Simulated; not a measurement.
# Pb on the Sn site in SnO2: levels by LDA and G0W0

Wanted: localised states, quasiparticle levels and excitons of Pb on the Sn site in SnO2.

Main program and level: unnamed code; LDA, HSE06 and G0W0 in a supercell, plane waves, PAW.

**1. The structure**

The cell holds 24 atoms: 1 Pb, 7 Sn and 16 O. Its edges and angles: a = 6.701 Å, b = 6.701 Å, c = 7.941 Å, α = 115.0°, β = 65.0°, γ = 90.0°. It derives from SnO2. Nearest the centre at fractional (0.000, 0.000, 0.000): Pb1 at 0.00 Å, O17 at 2.10 Å, O9 at 2.10 Å, O15 at 2.13 Å, O22 at 2.13 Å, O23 at 2.13 Å, O14 at 2.13 Å, Sn4 at 3.22 Å.

The structure was relaxed with LDA (ions only). The runs that relaxed it are not among those shown. Spin-orbit coupling is left out unless a step names it.

**2. The perfect supercell: LDA**

This step: DFT, LDA, plane waves, PAW; PAW set soft_1.

File input.yaml:

```yaml
crystal:
  lattice:
    - [-4.738, -4.738, 0.0]
    - [-4.738, 4.738, 0.0]
    - [0.0, -4.738, -6.373]
  atoms:
    - { symbol: Sn, position: [0.0, 0.0, 0.0] }
    - { symbol: Sn, position: [0.25, 0.75, 0.5] }
    - { symbol: Sn, position: [0.5, 0.5, 0.0] }
    - { symbol: Sn, position: [0.75, 0.25, 0.5] }
    - { symbol: Sn, position: [0.625, 0.875, 0.75] }
    - { symbol: Sn, position: [0.875, 0.625, 0.25] }
    - { symbol: Sn, position: [0.125, 0.375, 0.75] }
    - { symbol: Sn, position: [0.375, 0.125, 0.25] }
    - { symbol: O, position: [0.6938806991, 0.0, 0.0] }
    - { symbol: O, position: [0.9438806991, 0.75, 0.5] }
    - { symbol: O, position: [0.1938806991, 0.5, 0.0] }
    - { symbol: O, position: [0.4438806991, 0.25, 0.5] }
    - { symbol: O, position: [0.625, 0.1811193009, 0.75] }
    - { symbol: O, position: [0.875, 0.9311193009, 0.25] }
    - { symbol: O, position: [0.125, 0.6811193009, 0.75] }
    - { symbol: O, position: [0.375, 0.4311193009, 0.25] }
    - { symbol: O, position: [0.3061193009, 0.0, 0.0] }
    - { symbol: O, position: [0.5561193009, 0.75, 0.5] }
    - { symbol: O, position: [0.8061193009, 0.5, 0.0] }
    - { symbol: O, position: [0.0561193009, 0.25, 0.5] }
    - { symbol: O, position: [0.625, 0.5688806991, 0.75] }
    - { symbol: O, position: [0.875, 0.3188806991, 0.25] }
    - { symbol: O, position: [0.125, 0.0688806991, 0.75] }
    - { symbol: O, position: [0.375, 0.8188806991, 0.25] }
kpoints:
  mp_grid: { grid: [3, 3, 2] }
hamiltonian:
  xc: lda
  pseudopotentials: { kind: paw, paw: { folder: soft_1 }, xc_functional: pbe }
scf:
  occupations: { method: fixed }
  n_extra_bands: 11
output:
  eigenvalues: true
```

Run with:

```sh
> dft run input.yaml --threads 8 --pin off --max-ram 17510MiB --backend cpu --events-out ev --progress --plain --runs-dir out
```

Numbers of over 12 decimals in the logs are rounded to 6 here.

What it wrote:

```text
[...]
--- Band table (eV; the first three rows and the last of 8) ---
  k-point 0: bands = [... 100 lower, 8.3195, 8.3982, 8.3983, 9.1999, 10.3179, 14.1551, 14.1551, 14.1551, ... 7 higher]
  k-point 1: bands = [... 100 lower, 8.3551, 8.3551, 8.6842, 8.6842, 12.8764, 12.8764, 13.8576, 13.8576, ... 7 higher]
  k-point 2: bands = [... 100 lower, 8.4073, 8.4888, 8.6431, 8.9421, 11.7816, 13.5966, 14.1559, 14.5230, ... 7 higher]
  k-point 7: bands = [... 100 lower, 8.4535, 8.4810, 8.4810, 8.7433, 12.4771, 14.0808, 14.0808, 14.5709, ... 7 higher]
[key lines of the parts left out:]
SCF converged after 8 iterations
Free energy (F): -55922.147032 eV
Fermi energy:    9.199857 eV
```

It took 3.5 s on 8 threads of Intel Xeon at 2.70GHz, shared host; peak memory 1.5 GiB; 22 s of CPU time.

This step gave:

```
gap                  : 1.118 eV
valence top at       : k = Γ
conduction bottom at : k = Γ
least direct gap     : 1.118 eV
```

In a supercell the zone is folded, so edges from different points of the primitive zone can meet at one k.

**3. The perfect supercell: G0W0**

G0W0 replaces the xc potential by the self-energy, built once from these orbitals. Only a window of levels is corrected, while the sums run over the empty bands that the input names. This step takes PAW set soft_1 files.

This step: G0W0 on LDA, plane waves, PAW; PAW set soft_1.

input.yaml, as its differences from that of step 2:

```diff
@@ -37,4 +37,7 @@
   occupations: { method: fixed }
-  n_extra_bands: 11
-output:
-  eigenvalues: true
+gw:
+  n_empty_bands: 340
+  ecut_chi: 90.0
+  qp_bands: [v5, c5]
+  qp_kpoints: band_edges
+  screening: { model: contour_deformation }
```

What it wrote:

```text
[...]
Crystal: 24 atoms, lattice volume = 286.130 Å³
Basis set: ecut = 420 eV, 5597 PW (Γ)
Bands: 128, of which v1, the nominal top of the filled ones, is band 104 counted from 1 (103 counted from 0)
Symmetry: 16 space group operations
k-points: 8 of 18
[...]
0   107     14.1551   -14.5391    -3.9791   -20.4013  0.7988    16.0913    16.0381  root
[...]
7   106     14.0808   -15.0253    -3.8355   -20.6726  0.7941    15.9450    15.8927  root
     7   107     14.0808   -15.0253    -3.8355   -20.6726  0.7941    15.9450    15.8927  root
     7   108     14.5709   -14.0355    -4.0318   -19.8528  0.7944    16.4110    16.3565  root
     7   109     14.7389   -14.5287    -4.1385   -20.6005  0.7927    16.7349    16.6722  root
[key lines of the parts left out:]
SCF converged after 8 iterations
Free energy (F): -55922.147032 eV
Fermi energy:    9.199855 eV
```

Elapsed: 4.6 min, on 8 threads; peak memory 4.1 GiB.

Numbers from this step:

- bands summed: 444
- RPA ε∞ on this mesh (eigenvalues): 4.701, 4.711, 4.860
- plane waves in the screening matrix: 541
- G0W0 gap on the mesh: 2.778 eV
- k of the valence top: 0, 0, 0
- k of the conduction bottom: 0, 0, 0
- starting gap on the mesh: 1.118 eV
- least direct G0W0 gap on the computed points: 2.778 eV

The gap on the mesh goes from 1.12 eV to 2.78 eV, a correction of +1.66 eV. Between the two edge states, bare exchange in place of the xc potential would open the gap by 10.34 eV, and correlation takes back 8.68 eV.

**4. The perfect supercell: HSE06**

The screened hybrid is the usual rung above semilocal functionals: a quarter of exact exchange, cut off beyond a few ångström.

This step: DFT, HSE06, plane waves, PAW; PAW set soft_1.

input.yaml, as its differences from that of step 3:

```diff
@@ -33,11 +33,12 @@
 hamiltonian:
-  xc: lda
-  pseudopotentials: { kind: paw, paw: { folder: soft_1 }, xc_functional: pbe }
+  xc: hse06
+  pseudopotentials: { kind: paw, paw: { folder: soft_1 } }
 scf:
   occupations: { method: fixed }
-gw:
-  n_empty_bands: 340
-  ecut_chi: 90.0
-  qp_bands: [v5, c5]
-  qp_kpoints: band_edges
-  screening: { model: contour_deformation }
+  n_extra_bands: 7
+output:
+  eigenvalues: true
+  write_density: true
+  write_potential: true
+  elf: true
+  volumetric_format: npy
```

What it wrote:

```text
[...]
davidson cushion auto → on  (no smearing: the cushion is to keep the highest requested band from converging to the state above it; pin scf.eigensolver.cushion to override)
Crystal: 24 atoms, lattice volume = 286.130 Å³
Basis set: ecut = 420 eV, 5597 PW (Γ)
Bands: 111, of which v1, the nominal top of the filled ones, is band 104 counted from 1 (103 counted from 0)
Symmetry: 16 space group operations
k-points: 8 of 18
[...]
Fermi energy:    8.224063 eV
[...]
--- Band table (eV; the first three rows and the last of 8) ---
  k-point 0: bands = [... 100 lower, 7.4585, 7.5072, 7.5075, 8.2241, 11.2422, 15.4056, 15.4056, 15.4056, ... 3 higher]
  k-point 1: bands = [... 100 lower, 7.4197, 7.4197, 7.6889, 7.6889, 13.9126, 13.9126, 15.0744, 15.0744, ... 3 higher]
  k-point 2: bands = [... 100 lower, 7.5028, 7.5300, 7.7181, 7.9775, 12.6942, 14.7390, 15.3904, 15.8018, ... 3 higher]
  k-point 7: bands = [... 100 lower, 7.5440, 7.5575, 7.5926, 7.7844, 13.4515, 15.2737, 15.2737, 15.7966, ... 3 higher]
[key lines of the parts left out:]
Free energy (F): -57302.818510 eV
```

Elapsed: 53 s, on 8 threads; peak memory 4.8 GiB.

This step gave:

```yaml
gap: 3.018 eV
valence_top_at: k = Γ
conduction_bottom_at: k = Γ
least_direct_gap: 3.018 eV
```

The gap stands +1.90 eV against LDA.

**5. Is the closed shell lowest? The triplet at this geometry**

This step: DFT, LDA, plane waves, PAW; PAW set soft_1.

File input.yaml:

```yaml
crystal:
  lattice:
    - [-4.738, -4.738, 0.0]
    - [-4.738, 4.738, 0.0]
    - [0.0, -4.738, -6.373]
  atoms:
    - { symbol: Pb, position: [0.0, 0.0, 0.0] }
    - { symbol: Sn, position: [0.2523693599, 0.7476306401, 0.4952612802] }
    - { symbol: Sn, position: [0.5, 0.5, 0.0] }
    - { symbol: Sn, position: [0.7476306401, 0.2523693599, 0.5047387198] }
    - { symbol: Sn, position: [0.6263836091, 0.8736163909, 0.7472327818] }
    - { symbol: Sn, position: [0.8744155363, 0.6255844637, 0.2511689275] }
    - { symbol: Sn, position: [0.1255844637, 0.3744155363, 0.7488310725] }
    - { symbol: Sn, position: [0.3736163909, 0.1263836091, 0.2527672182] }
    - { symbol: O, position: [0.6867485592, 0.0, 0.0] }
    - { symbol: O, position: [0.9444633115, 0.7501451925, 0.500290385] }
    - { symbol: O, position: [0.1930434221, 0.5, 0.0] }
    - { symbol: O, position: [0.4447536965, 0.2498548075, 0.499709615] }
    - { symbol: O, position: [0.6240086111, 0.1818426296, 0.7519827779] }
    - { symbol: O, position: [0.8688571995, 0.9329674092, 0.2622856011] }
    - { symbol: O, position: [0.1311428005, 0.6706818082, 0.7377143989] }
    - { symbol: O, position: [0.3759913889, 0.4298598517, 0.2480172221] }
    - { symbol: O, position: [0.3132514408, 0.0, 0.0] }
    - { symbol: O, position: [0.5552463035, 0.7501451925, 0.500290385] }
    - { symbol: O, position: [0.8069565779, 0.5, 0.0] }
    - { symbol: O, position: [0.0555366885, 0.2498548075, 0.499709615] }
    - { symbol: O, position: [0.6240086111, 0.5701401483, 0.7519827779] }
    - { symbol: O, position: [0.8688571995, 0.3293181918, 0.2622856011] }
    - { symbol: O, position: [0.1311428005, 0.0670325908, 0.7377143989] }
    - { symbol: O, position: [0.3759913889, 0.8181573704, 0.2480172221] }
kpoints:
  mp_grid: { grid: [3, 3, 2] }
hamiltonian:
  xc: lda
  pseudopotentials: { kind: paw, paw: { folder: soft_1 }, xc_functional: pbe }
scf:
  occupations: { method: fermi_dirac, width: 0.01 }
  n_extra_bands: 12
output:
  eigenvalues: true
magnetization:
  spin_polarized: true
  initial_magnetization: 2.0
  spin_locking: { lock_magnetization: hard }
```

What it wrote:

```text
[...]
k-point 0 ↑: bands = [... 100 lower, 8.4134, 8.4231, 8.5322, 9.1602, 10.2571, 13.1806, 14.3415, 14.4122, ... 9 higher]
  k-point 1 ↑: bands = [... 100 lower, 8.3975, 8.4301, 8.6433, 8.6819, 12.2457, 13.0781, 13.4696, 14.0769, ... 9 higher]
  k-point 2 ↑: bands = [... 100 lower, 8.4057, 8.4838, 8.6399, 8.9106, 11.6166, 13.1041, 14.1506, 14.5987, ... 9 higher]
  k-point 9 ↓: bands = [... 100 lower, 8.6648, 8.7096, 8.8216, 8.9313, 12.4782, 13.6717, 14.3908, 14.6783, ... 9 higher]
[key lines of the parts left out:]
SCF converged after 15 iterations
Magnetization: 2.0000 μB (105.0000 up, 103.0000 down)
Free energy (F): -61640.768831 eV
Fermi energy:    10.828312 (↑ 12.923259, ↓ 8.887486) eV
```

Elapsed: 14 s, on 8 threads; peak memory 1.8 GiB.

**6. The defect cell: LDA**

input.yaml, as its differences from that of step 5:

```diff
@@ -36,9 +36,17 @@
 scf:
-  occupations: { method: fermi_dirac, width: 0.01 }
-  n_extra_bands: 12
+  occupations: { method: fixed }
+  n_extra_bands: 11
 output:
   eigenvalues: true
-magnetization:
-  spin_polarized: true
-  initial_magnetization: 2.0
-  spin_locking: { lock_magnetization: hard }
+  band_densities:
+    - { bands: [v5, v5] }
+    - { bands: [v4, v4] }
+    - { bands: [v3, v3] }
+    - { bands: [v2, v2] }
+    - { bands: [v1, v1] }
+    - { bands: [c1, c1] }
+    - { bands: [c2, c2] }
+    - { bands: [c3, c3] }
+    - { bands: [c4, c4] }
+    - { bands: [c5, c5] }
+  volumetric_format: npy
```

What it wrote:

```text
[...]
Crystal: 24 atoms, lattice volume = 286.130 Å³
Basis set: ecut = 420 eV, 5597 PW (Γ)
Bands: 115, of which v1, the nominal top of the filled ones, is band 104 counted from 1 (103 counted from 0)
Symmetry: 2 space group operations
k-points: 10 of 18
[...]
SCF iter   1: F=—  HF=-61647.411733 eV  |F-HF|=—  |Δ(HF+E_count)|=         —  Δρ=7.25e-2  dr2=1.25e1  ethr=3.10e-3  ⟨swp⟩=4.6  Hψ=4287  notcnv=0  defer=85
[...]
SCF iter  11: F=-61643.851466 eV  HF=-61643.851466 eV  |F-HF|=3.76e-8  |Δ(HF+E_count)|=   1.34e-8  Δρ=4.88e-6  dr2=5.59e-8  ethr=4.81e-11  ⟨swp⟩=4.0  Hψ=2795  notcnv=0
SCF 1 converged in 11 iterations: F = -61643.851466 eV  dr2 = 5.59e-8
[...]
SCF converged after 11 iterations
Free energy (F): -61643.851466 eV
[...]
Internal energy: -61643.851466 eV  (E = F + TS)
E sigma→0 (E₀):  -61643.851466 eV
Fermi energy:    9.356286 eV
[...]
--- Band table (eV; the first three rows and the last of 10) ---
  k-point 0: bands = [... 100 lower, 8.5564, 8.5606, 8.6465, 9.3563, 10.2564, 13.1106, 14.3988, 14.4621, ... 7 higher]
  k-point 1: bands = [... 100 lower, 8.5460, 8.6058, 8.7883, 8.9007, 12.1541, 13.1449, 13.5212, 14.1305, ... 7 higher]
  k-point 2: bands = [... 100 lower, 8.5581, 8.6587, 8.8070, 9.0989, 11.5976, 13.0833, 14.2085, 14.6582, ... 7 higher]
  k-point 9: bands = [... 100 lower, 8.6547, 8.6683, 8.7024, 8.9111, 12.2835, 13.4918, 14.3581, 14.6554, ... 7 higher]
--- Band densities, each state counted as filled ---
  window                                       electrons  max residual (eV)  cut levels
  bands: [v5, v5]                               2.000000             1.5e-5           0
  bands: [v4, v4]                               2.000000             1.5e-5           0
  bands: [v3, v3]                               2.000000             2.5e-5           0
  bands: [v2, v2]                               2.000000             2.4e-5           0
  bands: [v1, v1]                               2.000000             2.5e-5           0
  bands: [c1, c1]                               2.000000             7.4e-7           0
  bands: [c2, c2]                               2.000000             1.1e-6           0
  bands: [c3, c3]                               2.000000             1.7e-6           0
  bands: [c4, c4]                               2.000000             1.2e-6           0
  bands: [c5, c5]                               2.000000             1.4e-6           0
```

Elapsed: 10 s, on 8 threads; peak memory 1.7 GiB.

In the SCF lines HF is the Harris–Foulkes energy and dr2 the Hartree energy of the density residual, in eV; the loop may stop once dr2 is under the threshold and the program's other checks hold. Hψ counts applications of the Hamiltonian.

Numbers from this step:

| Property | Result |
| --- | --- |
| highest filled to lowest empty level | 0.9001 eV |
| highest filled level at | k = Γ |
| lowest empty level at | k = Γ |
| least direct gap | 0.9001 eV |

Levels on the run's own zero; densities are means over the k mesh. Frontier bands, by row:

```
band  lowest (eV)  highest (eV)  share of its density within 3 A of the centre  share of the cell's volume  participation ratio
  v5        8.493         8.572                                         0.4359                      0.3954               0.1054
  v4        8.546         8.667                                         0.4229                      0.3954               0.1097
  v3        8.561         8.701                                         0.3587                      0.3954               0.1106
  v2        8.646         8.854                                         0.4726                      0.3954                0.108
  v1        8.812         9.356                                         0.3678                      0.3954               0.0892
  c1        10.26         12.67                                         0.6323                      0.3954               0.1112
  c2        13.08         13.83                                         0.4677                      0.3954                0.187
  c3        13.52         14.72                                         0.3088                      0.3954               0.2295
  c4        14.02         14.72                                         0.2713                      0.3954               0.2273
  c5        14.13         14.97                                         0.2882                      0.3954               0.2307
```

Band density in the ab plane at fractional z = 0.000, through the centre, with atoms of Pb and Sn and O within 0.45 Å of it.

Ten steps, logarithmic in the rise over the least value, from '_' (0.00 Å⁻³) to '@' (0.17 Å⁻³), each cell a mean:
```
--::__::++@@@@##--__..==%%@@##--....--
..____::==####**--__..==##%%**--..__..
______..::====--..__..::====--::______
________....::..______....::..________
______________________________________
____..::::..______________....::....__
__..--====--..__________..::==++==::..
__::++%%%%++::__________..--**%%##==..
__::**@@@@++::__......__..--##@@%%==..
__::++@@@@==..__......__..--##@@%%--..
..--**@@%%++::____....__..==##@@%%==..
__::==****==::__________..--++**++--..
__..::----::..____________..::----..__
______....__________________......____
__________....____________....________
________::----::..____..----::..______
______..--****++::__..--++**++--..____
::::__::==%%@@##--__..==%%@@##--....::
--::....==%%@@**::__..==%%@@**::....--
```
Columns run along a (6.7 Å), rows up along b (6.7 Å). Atoms in or near the plane, at fractional coordinates: Pb at (0.00, 0.00), Sn at (0.50, 0.50), O at (0.69, 0.00), O at (0.19, 0.50), O at (0.31, 0.00), O at (0.81, 0.50).

Band density in the ab plane at fractional z = 0.000, through the centre, with atoms of Pb and Sn and O within 0.45 Å of it.

Ten steps, logarithmic in the rise over the least value, from '_' (0.00 Å⁻³) to '@' (0.18 Å⁻³), each cell a mean:
```
====::--**@@@@%%++..--**%%@@%%++::--==
::..__::==****++--..::==**##**--..__..
______..::------..____::------::______
__________....__________......________
______________________________________
______....__________________......____
__..::----::..____________..------..__
__::==****==..__________..--++**++--__
__::++%%%%++::____....__..--##%%##==..
__::++%%%%++::............--**%%##==..
__::++####++::__________..--**%%##==..
__..--====--..____________::==++==::__
____..::::..________________..::....__
______________________________________
______________________________________
________..::::..______..::::::..______
..____..--++++==::__..--++++==--..____
--::..--**%%%%##==..::++%%%%##==::::--
====----##@@@@%%++..--##@@@@@@++--====
```
Columns run along a (6.7 Å), rows up along b (6.7 Å). Atoms in or near the plane, at fractional coordinates: Pb at (0.00, 0.00), Sn at (0.50, 0.50), O at (0.69, 0.00), O at (0.19, 0.50), O at (0.31, 0.00), O at (0.81, 0.50).

The triplet lies +3.08 eV from this closed shell.

[end of part 1 of 2]

[Paths, hosts, dates, memory and timing lines, banners, echoed tables and standing remarks are left out of the program output.]

[Logs are printed without paths, hosts, clocks, repeated set-up lines and the standing remarks that a program may print on its own settings, such as how far it seeks lower states.]

[Runs of the session that timed out or met a known fault of the program may be left out.]

[Cells called generated may have been cut or substituted from an entry of the Crystallography Open Database or the Materials Project.]

[Hosts, paths, dates, database ids (printed as entryN), source tags and the programs' standing remarks are cut or masked in the printed files.]
